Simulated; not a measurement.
# Settings and their price: KSrCO3F(011) slab (56 atoms)

The cell holds 56 atoms: 8 K, 8 Sr, 8 C, 24 O and 8 F. Cell: a = 10.520 Å, b = 14.102 Å, c = 20.457 Å, α = 90.0°, β = 90.0°, γ = 111.9°. It derives from KSrCO3F (P-6m2, COD entry). P-6m2 (COD entry) KSrCO3F (cell 5.26, 5.26, 4.696, 90, 90, 120), (011) slab of 2 repeat layers, 2 x 2 surface cells, 14 Å of vacuum; atoms within 1.96 Å of the bottom held; every coordinate displaced by a Gaussian of 0.07 Å. Vacuum lies along c.

Geometry: as in the input.

Reference run: Kohn-Sham DFT, PBE, PAW (set soft_2), plane waves, cutoff 420 eV, k-mesh 2×1×1, fermi-dirac smearing of 0.05 eV.

| Item | Value |
| --- | --- |
| r.m.s. force component | 3.663 eV/Å |
| gap (highest filled to lowest empty level) | 1.556 eV |
| SCF cycles | 10 |
| time | 28 s on 8 threads of Arm Neoverse V2, shared host |

Variants, in no order:
A. isolated slab (cell lengthened by the program)
B. cutoff 600 eV
C. r2SCAN+rVV10 (500 eV)
D. functional BLYP
E. support functions medium

**Question.** Rank the variants by how far their forces lie from the reference's, least first.

A, B, E, D, C.

```csv
variant,"Δ force, r.m.s. (meV/Å)",share of r.m.s. force (%)
A. isolated slab (cell lengthened by the program),3.37,0.0921
B. cutoff 600 eV,5.32,0.145
E. support functions medium,8.47,0.231
D. functional BLYP,97.7,2.67
C. r2SCAN+rVV10 (500 eV),201,5.48
```

[Logs are printed without paths, hosts, clocks, repeated set-up lines and the standing remarks that a program may print on its own settings, such as how far it seeks lower states.]

[Hosts, paths, dates, database ids (printed as entryN), source tags and the programs' standing remarks are cut or masked in the printed files.]
